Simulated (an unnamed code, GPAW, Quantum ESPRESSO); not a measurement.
# Bands by layer and vacuum level of monolayer T-TiS2, part 4 of 7

Wanted: the bands by layer, the work function or ionisation potential, and valence spectra of monolayer T-TiS2.

unnamed code, Quantum ESPRESSO 7.5 and GPAW 26.7.0; DFT, LDA, plane-wave PAW, default files, scalar-relativistic (the session's first sound run).

So far, gap on the k-mesh (eV): step 3 (relaxation, LDA) 0.119; step 4 (layer-resolved bands, DOS and potential, LDA) 0.119; step 5 (Quantum ESPRESSO: self-consistent run) 0.122.

### Step 7. Projected DOS and spectra

Level of this step: DFT, LDA, plane waves, ultrasoft GBRV pseudopotentials, scalar-relativistic (Quantum ESPRESSO).

projwfc.x splits the states by atom and shell, which the spectra need, since each shell has its own cross section.

projwfc.in reads:

```
&projwfc
  prefix = 'pes'
  outdir = './tmp'
  filpdos = 'pes'
  ngauss = 0
  degauss = 0.01102
  DeltaE = 0.05
  Emin = -31.68
  Emax = 10.32
/
```

The run is started by

```
OMP_NUM_THREADS=1 mpirun -n 8 projwfc.x -in projwfc.in > projwfc.out
```

What it wrote:

```text
[banner, memory and clock lines left out]
Program PROJWFC v.7.5 starts

          URL

     ./tmp/pes.save/

     IMPORTANT: XC functional enforced from input :
     Exchange-correlation= PZ
                           (   1   1   0   0   0   0   0)
     Any further DFT definition will be discarded
     Please, verify this is what you really want

     Check: negative core charge=   -0.000001

     negative rho (up, down):  3.756E-03 0.000E+00

     Gaussian broadening (read from input): ngauss,degauss=   0    0.011020

     Calling projwave ....
     one sub-group per band group will be used

     linear algebra parallelized on   4 procs

  Problem Sizes
  natomwfc =           18
  nx       =            9
  nbnd     =           20
  nkstot   =           19
  npwx     =          661
  nkb      =           54

     Atomic states used for projection
     (read from pseudopotential files):

     state #   1: atom   1 (S  ), wfc  1 (l=0 m= 1)
     state #   2: atom   1 (S  ), wfc  2 (l=1 m= 1)
     state #   3: atom   1 (S  ), wfc  2 (l=1 m= 2)
     state #   4: atom   1 (S  ), wfc  2 (l=1 m= 3)
     state #   5: atom   2 (Ti ), wfc  1 (l=0 m= 1)
     state #   6: atom   2 (Ti ), wfc  2 (l=1 m= 1)
     state #   7: atom   2 (Ti ), wfc  2 (l=1 m= 2)
     state #   8: atom   2 (Ti ), wfc  2 (l=1 m= 3)
     state #   9: atom   2 (Ti ), wfc  3 (l=0 m= 1)
     state #  10: atom   2 (Ti ), wfc  4 (l=2 m= 1)
     state #  11: atom   2 (Ti ), wfc  4 (l=2 m= 2)
     state #  12: atom   2 (Ti ), wfc  4 (l=2 m= 3)
     state #  13: atom   2 (Ti ), wfc  4 (l=2 m= 4)
     state #  14: atom   2 (Ti ), wfc  4 (l=2 m= 5)
     state #  15: atom   3 (S  ), wfc  1 (l=0 m= 1)
     state #  16: atom   3 (S  ), wfc  2 (l=1 m= 1)
     state #  17: atom   3 (S  ), wfc  2 (l=1 m= 2)
     state #  18: atom   3 (S  ), wfc  2 (l=1 m= 3)

 k =   0.0000000000  0.0000000000  0.0000000000
==== e(   1) =   -58.72075 eV ====
     psi = 0.977*[#   5]+0.008*[#   2]+0.008*[#  16]+0.003*[#   9]+0.002*[#   1]
          +0.002*[#  15]
    |psi|^2 = 1.000
==== e(   2) =   -35.28409 eV ====
     psi = 0.989*[#   6]+0.005*[#   1]+0.005*[#  15]
    |psi|^2 = 0.999
==== e(   3) =   -35.22347 eV ====
     psi = 0.498*[#   7]+0.498*[#   8]
    |psi|^2 = 0.999
==== e(   4) =   -35.22347 eV ====
     psi = 0.498*[#   7]+0.498*[#   8]
    |psi|^2 = 0.999
==== e(   5) =   -15.28067 eV ====
     psi = 0.343*[#   9]+0.316*[#  15]+0.316*[#   1]+0.010*[#   5]+0.007*[#   2]
          +0.007*[#  16]
    |psi|^2 = 1.000
==== e(   6) =   -13.87778 eV ====
     psi = 0.492*[#   1]+0.491*[#  15]+0.009*[#   6]+0.002*[#   2]+0.002*[#  16]

    |psi|^2 = 0.996
==== e(   7) =    -6.30774 eV ====
     psi = 0.351*[#  16]+0.350*[#   2]+0.176*[#  10]+0.037*[#   1]+0.037*[#  15]
          +0.027*[#   9]+0.009*[#   5]
    |psi|^2 = 0.988
==== e(   8) =    -4.68818 eV ====
     psi = 0.174*[#  13]+0.174*[#  14]+0.128*[#  17]+0.128*[#  18]+0.128*[#   3]
          +0.128*[#   4]+0.061*[#  11]+0.061*[#  12]
    |psi|^2 = 0.983
==== e(   9) =    -4.68818 eV ====
     psi = 0.174*[#  13]+0.174*[#  14]+0.128*[#  17]+0.128*[#  18]+0.128*[#   3]
          +0.128*[#   4]+0.061*[#  11]+0.061*[#  12]
    |psi|^2 = 0.983
==== e(  10) =    -2.98737 eV ====
     psi = 0.495*[#   2]+0.495*[#  16]+0.002*[#   6]+0.002*[#   1]+0.002*[#  15]

    |psi|^2 = 0.996
==== e(  11) =    -1.69821 eV ====
     psi = 0.247*[#   3]+0.247*[#   4]+0.247*[#  17]+0.247*[#  18]+0.002*[#   7]
          +0.002*[#   8]
    |psi|^2 = 0.992
==== e(  12) =    -1.69821 eV ====
     psi = 0.247*[#   3]+0.247*[#   4]+0.247*[#  17]+0.247*[#  18]+0.002*[#   7]
          +0.002*[#   8]
    |psi|^2 = 0.992
==== e(  13) =    -1.33807 eV ====
     psi = 0.328*[#  11]+0.328*[#  12]+0.147*[#  13]+0.147*[#  14]
    |psi|^2 = 0.953
==== e(  14) =    -1.33807 eV ====
     psi = 0.328*[#  11]+0.328*[#  12]+0.147*[#  13]+0.147*[#  14]
    |psi|^2 = 0.953
==== e(  15) =    -0.50988 eV ====
     psi = 0.765*[#  10]+0.080*[#  16]+0.079*[#   2]+0.013*[#   9]+0.007*[#   1]
          +0.007*[#  15]+0.002*[#   5]
    |psi|^2 = 0.954
==== e(  16) =     2.15419 eV ====
     psi = 0.159*[#  13]+0.159*[#  14]+0.121*[#   3]+0.121*[#   4]+0.121*[#  17]
          +0.121*[#  18]+0.088*[#  11]+0.088*[#  12]
    |psi|^2 = 0.975
[...]
psi = 0.159*[#  13]+0.159*[#  14]+0.121*[#   3]+0.121*[#   4]+0.121*[#  17]
          +0.121*[#  18]+0.088*[#  11]+0.088*[#  12]
[...]
psi = 0.081*[#   9]+0.019*[#   1]+0.019*[#  15]+0.006*[#   2]+0.006*[#  16]
          +0.005*[#  10]
[...]
psi = 0.127*[#   9]+0.029*[#   1]+0.029*[#  15]+0.010*[#   2]+0.010*[#  16]
          +0.002*[#  10]
[...]
k =   0.0000000000  0.0962250449  0.0000000000
[...]
psi = 0.977*[#   5]+0.007*[#   2]+0.007*[#  16]+0.002*[#   1]+0.002*[#  15]
          +0.002*[#   9]
[...]
psi = 0.988*[#   6]+0.004*[#   1]+0.004*[#  15]
[...]
psi = 0.497*[#   7]+0.497*[#   8]
[...]
psi = 0.498*[#   7]+0.498*[#   8]
[...]
psi = 0.330*[#   9]+0.321*[#  15]+0.320*[#   1]+0.009*[#   5]+0.007*[#   2]
          +0.007*[#  16]
[...]
+0.002*[#   2]+0.002*[#  16]
[...]
+0.028*[#   9]+0.009*[#   5]
[...]
+0.121*[#   4]+0.049*[#  11]+0.049*[#  12]+0.041*[#   2]+0.041*[#  16]

[...]
+0.130*[#   4]+0.066*[#  11]+0.066*[#  12]
[...]
+0.017*[#   4]+0.007*[#  13]+0.007*[#  14]+0.003*[#   6]+0.003*[#  11]
          +0.003*[#  12]+0.001*[#   1]+0.001*[#  15]
[...]
+0.077*[#  12]+0.024*[#  10]+0.023*[#  13]+0.023*[#  14]+0.011*[#   9]
          +0.009*[#   1]+0.009*[#  15]+0.001*[#   7]+0.001*[#   8]
[...]
+0.106*[#  12]+0.039*[#  13]+0.039*[#  14]+0.001*[#   7]+0.001*[#   8]

[...]
+0.038*[#   3]+0.038*[#   4]+0.038*[#  17]+0.038*[#  18]+0.007*[#   9]
          +0.005*[#   2]+0.005*[#  16]+0.005*[#   1]+0.005*[#  15]
[...]
+0.075*[#   4]+0.075*[#  17]+0.075*[#  18]
[...]
+0.021*[#  17]+0.021*[#  18]+0.011*[#  11]+0.011*[#  12]+0.008*[#  13]
          +0.008*[#  14]+0.004*[#   9]+0.002*[#   1]+0.002*[#  15]+0.001*[#   5]

[...]
+0.105*[#  18]+0.093*[#  11]+0.093*[#  12]+0.005*[#   1]+0.005*[#  15]
          +0.002*[#   2]+0.002*[#  16]
[...]
+0.118*[#  18]+0.099*[#  11]+0.099*[#  12]
[...]
+0.004*[#  16]
[...]
+0.006*[#   3]+0.006*[#   4]+0.006*[#  17]+0.006*[#  18]
[...]
+0.018*[#  18]+0.007*[#   9]
[...]
+0.001*[#   1]+0.001*[#  15]
[...]
+0.001*[#  13]+0.001*[#  14]+0.001*[#  17]+0.001*[#  18]
[...]
+0.002*[#   4]+0.002*[#  17]+0.002*[#  18]+0.002*[#  16]
[...]
k =   0.0000000000  0.4811252243  0.0000000000
[...]
+0.004*[#  15]+0.002*[#   6]
[...]
+0.006*[#   9]+0.003*[#   6]+0.003*[#  11]+0.003*[#  12]
[...]
+0.004*[#   3]+0.004*[#   4]+0.004*[#  17]+0.004*[#  18]
[...]
+0.012*[#  17]+0.012*[#  18]
[...]
+0.014*[#   4]+0.014*[#  17]+0.014*[#  18]+0.006*[#   9]
[...]
+0.004*[#  14]+0.004*[#   5]
[...]
k =   0.0000000000 -0.5773502692  0.0000000000
[...]
+0.004*[#  15]+0.002*[#   6]
[...]
+0.017*[#  13]+0.017*[#  14]+0.002*[#   2]+0.002*[#  16]
[...]
psi = 0.456*[#  13]+0.456*[#  14]+0.038*[#  11]+0.038*[#  12]
[...]
psi = 0.005*[#   2]+0.005*[#  16]
[...]
psi = 0.001*[#   2]+0.001*[#  16]
[...]
k =   0.0833333333  0.1443375673  0.0000000000
[...]
psi = 0.988*[#   6]+0.004*[#   1]+0.004*[#  15]
[...]
psi = 0.496*[#   7]+0.496*[#   8]+0.001*[#   9]
[...]
psi = 0.004*[#  13]+0.004*[#  14]
[...]
k =   0.0833333333  0.2405626121  0.0000000000
[...]
psi = 0.008*[#  13]+0.008*[#  14]
[...]
k =   0.0833333333  0.3367876570  0.0000000000
[...]
k =   0.0833333333  0.4330127018  0.0000000000
[...]
k =   0.0833333333  0.5292377467  0.0000000000
[...]
k =   0.1666666667  0.2886751345  0.0000000000
[...]
psi = 0.010*[#   9]+0.003*[#  10]+0.002*[#  11]+0.002*[#  12]
[...]
psi = 0.012*[#  13]+0.012*[#  14]+0.001*[#   2]+0.001*[#  16]
[...]
psi = 0.011*[#   9]+0.002*[#  10]+0.002*[#  11]+0.002*[#  12]
[...]
k =   0.1666666667  0.3849001794  0.0000000000
[...]
psi = 0.003*[#  13]+0.003*[#  14]+0.002*[#  11]+0.002*[#  12]
[...]
k =   0.1666666667  0.4811252243  0.0000000000
[...]
k =   0.1666666667  0.5773502691  0.0000000000
[...]
+0.001*[#   3]+0.001*[#   4]+0.001*[#  17]+0.001*[#  18]
[...]
+0.021*[#   1]+0.021*[#  15]+0.016*[#   9]+0.006*[#  10]
[...]
+0.023*[#  18]+0.002*[#   1]+0.002*[#  15]+0.001*[#   9]
[...]
+0.018*[#   1]+0.018*[#  15]+0.017*[#  10]+0.012*[#   9]
[...]
psi = 0.011*[#  10]+0.001*[#   9]
[...]
k =   0.2500000000  0.4330127018  0.0000000000
[...]
+0.001*[#   8]
[...]
+0.007*[#  18]
[...]
+0.023*[#  10]+0.008*[#   1]+0.008*[#  15]+0.002*[#   9]
[...]
psi = 0.006*[#  13]+0.006*[#  14]+0.003*[#  11]+0.003*[#  12]
[...]
k =   0.2500000000  0.5292377467  0.0000000000
[...]
+0.003*[#   9]
[...]
+0.002*[#   7]+0.002*[#   8]
[...]
+0.001*[#   6]
[...]
+0.006*[#   6]+0.005*[#   1]+0.005*[#  15]
[...]
+0.018*[#   1]+0.018*[#  15]+0.016*[#  10]+0.004*[#   9]
[...]
+0.012*[#   1]+0.012*[#  15]+0.004*[#   6]
[...]
+0.010*[#  18]+0.010*[#   9]
[...]
+0.004*[#  10]+0.001*[#   9]
[...]
+0.022*[#  18]+0.008*[#   9]
[...]
+0.051*[#  18]+0.039*[#  13]+0.039*[#  14]+0.035*[#   2]+0.035*[#  16]
          +0.011*[#   1]+0.011*[#  15]+0.005*[#  10]+0.001*[#   9]
[...]
+0.089*[#  16]+0.026*[#   3]+0.026*[#   4]+0.026*[#  17]+0.026*[#  18]
          +0.018*[#   1]+0.018*[#  15]+0.003*[#  10]+0.002*[#   9]
[...]
+0.013*[#  10]+0.008*[#  11]+0.008*[#  12]+0.004*[#   2]+0.004*[#  16]
          +0.003*[#   5]+0.002*[#   1]+0.002*[#  15]
[...]
+0.006*[#  18]+0.005*[#  11]+0.005*[#  12]+0.004*[#   2]+0.004*[#  16]
          +0.001*[#  13]+0.001*[#  14]+0.001*[#   5]
[...]
k =   0.3333333333  0.5773502691  0.0000000000
[...]
+0.004*[#   9]
[...]
+0.003*[#   4]
[...]
+0.003*[#  18]
[...]
+0.009*[#  16]+0.003*[#   7]+0.003*[#   8]+0.001*[#   3]+0.001*[#   4]

[...]
+0.009*[#   2]+0.003*[#   7]+0.003*[#   8]+0.001*[#  17]+0.001*[#  18]

[...]
+0.014*[#  13]+0.014*[#  14]+0.004*[#   7]+0.004*[#   8]+0.001*[#   1]

[...]
+0.014*[#  13]+0.014*[#  14]+0.004*[#   7]+0.004*[#   8]+0.001*[#  15]

[...]
+0.036*[#  10]+0.008*[#   5]
[...]
psi = 0.674*[#  16]+0.072*[#  13]+0.072*[#  14]+0.043*[#  11]+0.043*[#  12]
          +0.036*[#  15]+0.026*[#   3]+0.026*[#   4]
[...]
psi = 0.674*[#   2]+0.072*[#  13]+0.072*[#  14]+0.043*[#  11]+0.043*[#  12]
          +0.036*[#   1]+0.026*[#  17]+0.026*[#  18]
[...]
==== e(  13) =    -0.74200 eV ====
     psi = 0.917*[#  10]+0.019*[#   9]+0.005*[#   3]+0.005*[#   4]+0.005*[#  17]
          +0.005*[#  18]
    |psi|^2 = 0.954
==== e(  14) =    -0.07152 eV ====
     psi = 0.309*[#  13]+0.309*[#  14]+0.100*[#  11]+0.100*[#  12]+0.084*[#   2]
          +0.039*[#  17]+0.039*[#  18]
    |psi|^2 = 0.980
==== e(  15) =    -0.07108 eV ====
     psi = 0.309*[#  13]+0.309*[#  14]+0.100*[#  11]+0.100*[#  12]+0.084*[#  16]
          +0.039*[#   3]+0.039*[#   4]
    |psi|^2 = 0.980
==== e(  16) =     1.63131 eV ====
     psi = 0.237*[#  11]+0.237*[#  12]+0.131*[#  16]+0.076*[#  13]+0.076*[#  14]
          +0.069*[#   3]+0.069*[#   4]+0.029*[#  15]
    |psi|^2 = 0.925
==== e(  17) =     1.63178 eV ====
     psi = 0.238*[#  11]+0.238*[#  12]+0.131*[#   2]+0.076*[#  13]+0.076*[#  14]
          +0.069*[#  17]+0.069*[#  18]+0.029*[#   1]
    |psi|^2 = 0.925
==== e(  18) =     6.00653 eV ====
     psi = 0.222*[#   9]+0.027*[#  10]+0.025*[#   3]+0.025*[#   4]+0.025*[#  17]
          +0.025*[#  18]+0.005*[#   5]
    |psi|^2 = 0.355
==== e(  19) =     6.67246 eV ====
     psi = 0.019*[#  11]+0.019*[#  12]+0.017*[#   2]+0.002*[#   1]
    |psi|^2 = 0.058
==== e(  20) =     6.67400 eV ====
     psi = 0.019*[#  11]+0.019*[#  12]+0.017*[#  16]+0.002*[#  15]
    |psi|^2 = 0.058

Lowdin Charges:

     Atom #   1: total charge =   6.4770, s =  1.8546,
     Atom #   1: total charge =   6.4770, p =  4.6223, pz=  1.5859, px=  1.5182, py=  1.5182,
     Atom #   1: total charge =   6.4770, d =  0.0000, dz2=  0.0000, dxz=  0.0000, dyz=  0.0000, dx2-y2=  0.0000, dxy=  0.0000,
     Atom #   2: total charge =  10.8584, s =  2.5114,
     Atom #   2: total charge =  10.8584, p =  5.9937, pz=  1.9993, px=  1.9972, py=  1.9972,
     Atom #   2: total charge =  10.8584, d =  2.3533, dz2=  0.2876, dxz=  0.5828, dyz=  0.5828, dx2-y2=  0.4501, dxy=  0.4501,
     Atom #   3: total charge =   6.4770, s =  1.8545,
     Atom #   3: total charge =   6.4770, p =  4.6224, pz=  1.5859, px=  1.5183, py=  1.5183,
     Atom #   3: total charge =   6.4770, d =  0.0000, dz2=  0.0000, dxz=  0.0000, dyz=  0.0000, dx2-y2=  0.0000, dxy=  0.0000,
     Spilling Parameter:   0.0078
```

This step gave:

```
gap from the DOS mesh                          : 0.122 eV
share of occupied states in no projected shell : 0.0111 of the occupied states in the window
```

The DOS has structure finer than the step of the table below, so its rows give means over 0.5 eV, whole bins alone (the curve runs from -15.4 to 5.59 eV). Peaks (eV: height): total -11.91: 6.93, -4.11: 5.08, -2.81: 7.42, 1.49: 6.78; S 3p -4.11: 4.05, -2.81: 4.89, -1.81: 3.10, -0.91: 2.03; Ti 3d -2.81: 2.3, 0.69: 2.44, 1.49: 5.63, 3.09: 2.2; S 3s -11.91: 6.41; Ti 4s -13.31: 0.206, -13.01: 0.207, -12.71: 0.190, -12.31: 0.161.

* holds the states left over by the projection beside any projected weight of its own. DOS against E, zero at the valence-band maximum; means over each step; values in states/eV/cell:

```csv
E (eV),total,S 3p,Ti 3d,S 3s,Ti 4s,Ti 4p*
-14.5,0,0,0,0,0,0
-14.0,0.00645,1.0e-4,0,0.00412,0.00223,3.4e-6
-13.5,0.418,0.00884,3.5e-4,0.274,0.134,8.0e-4
-13.0,0.739,0.0231,0.00223,0.527,0.183,0.00376
-12.5,1.25,0.0369,0.0220,1.02,0.158,0.00875
-12.0,5.03,0.0608,0.233,4.61,0.0845,0.0356
-11.5,0.557,0.00624,0.0256,0.519,0.00141,0.00468
-11.0,0,0,0,0,0,0
-10.5,0,0,0,0,0,0
-10.0,0,0,0,0,0,0
-9.5,0,0,0,0,0,0
-9.0,0,0,0,0,0,0
-8.5,0,0,0,0,0,0
-8.0,0,0,0,0,0,0
-7.5,0,0,0,0,0,0
-7.0,0,0,0,0,0,0
-6.5,0,0,0,0,0,0
-6.0,1.5e-5,1.1e-5,0,0,2.2e-6,0
-5.5,0.175,0.122,0.0234,0.00261,0.0241,0.00209
-5.0,1.04,0.739,0.142,0.0211,0.124,0.0150
-4.5,2.24,1.66,0.350,0.0621,0.120,0.0464
-4.0,3.79,2.94,0.540,0.116,0.109,0.0787
-3.5,1.50,1.07,0.318,0.0275,0.0534,0.0287
-3.0,4.86,3.27,1.41,0.0458,0.0421,0.0879
-2.5,3.10,2.21,0.746,0.0616,0.0325,0.0483
-2.0,2.26,1.86,0.291,0.0384,0.0179,0.0462
-1.5,2.58,2.16,0.332,0.0314,0.0103,0.0526
-1.0,1.83,1.62,0.175,0.0100,0.00185,0.0244
-0.5,0.555,0.468,0.0744,0.00228,0.00113,0.00905
0.0,0.468,0.117,0.311,0.00655,0.00552,0.0287
0.5,2.46,0.351,1.92,0.0256,0.0256,0.137
1.0,1.97,0.349,1.53,0.00519,0.00913,0.0840
1.5,5.61,0.831,4.62,0.00237,0.0272,0.132
2.0,1.55,0.202,1.30,0.00115,0.0167,0.0277
2.5,0.0564,0.0167,0.0343,9.6e-4,6.3e-5,0.00434
3.0,2.47,0.749,1.48,0.0563,0.00199,0.183
3.5,3.21,1.15,1.83,0.0568,0.00179,0.165
4.0,2.20,0.708,1.33,0.0709,0.00990,0.0785
4.5,0.0608,0.0177,0.0379,0.00238,8.6e-4,0.00201
5.0,0.101,0.00120,5.4e-4,0.00283,0.00666,0.0898
```

(Continued in part 5 of 7.)

[Logs are printed without paths, hosts, clocks, repeated set-up lines and the standing remarks that a program may print on its own settings, such as how far it seeks lower states.]

[Hosts, paths, dates, database ids (printed as entryN), source tags and the programs' standing remarks are cut or masked in the printed files.]

[Maps of the electrostatic potential energy from the unnamed code leave out the sawtooth potential of an applied field or a dipole correction, so their vacuum need not be flat; work functions include it.]
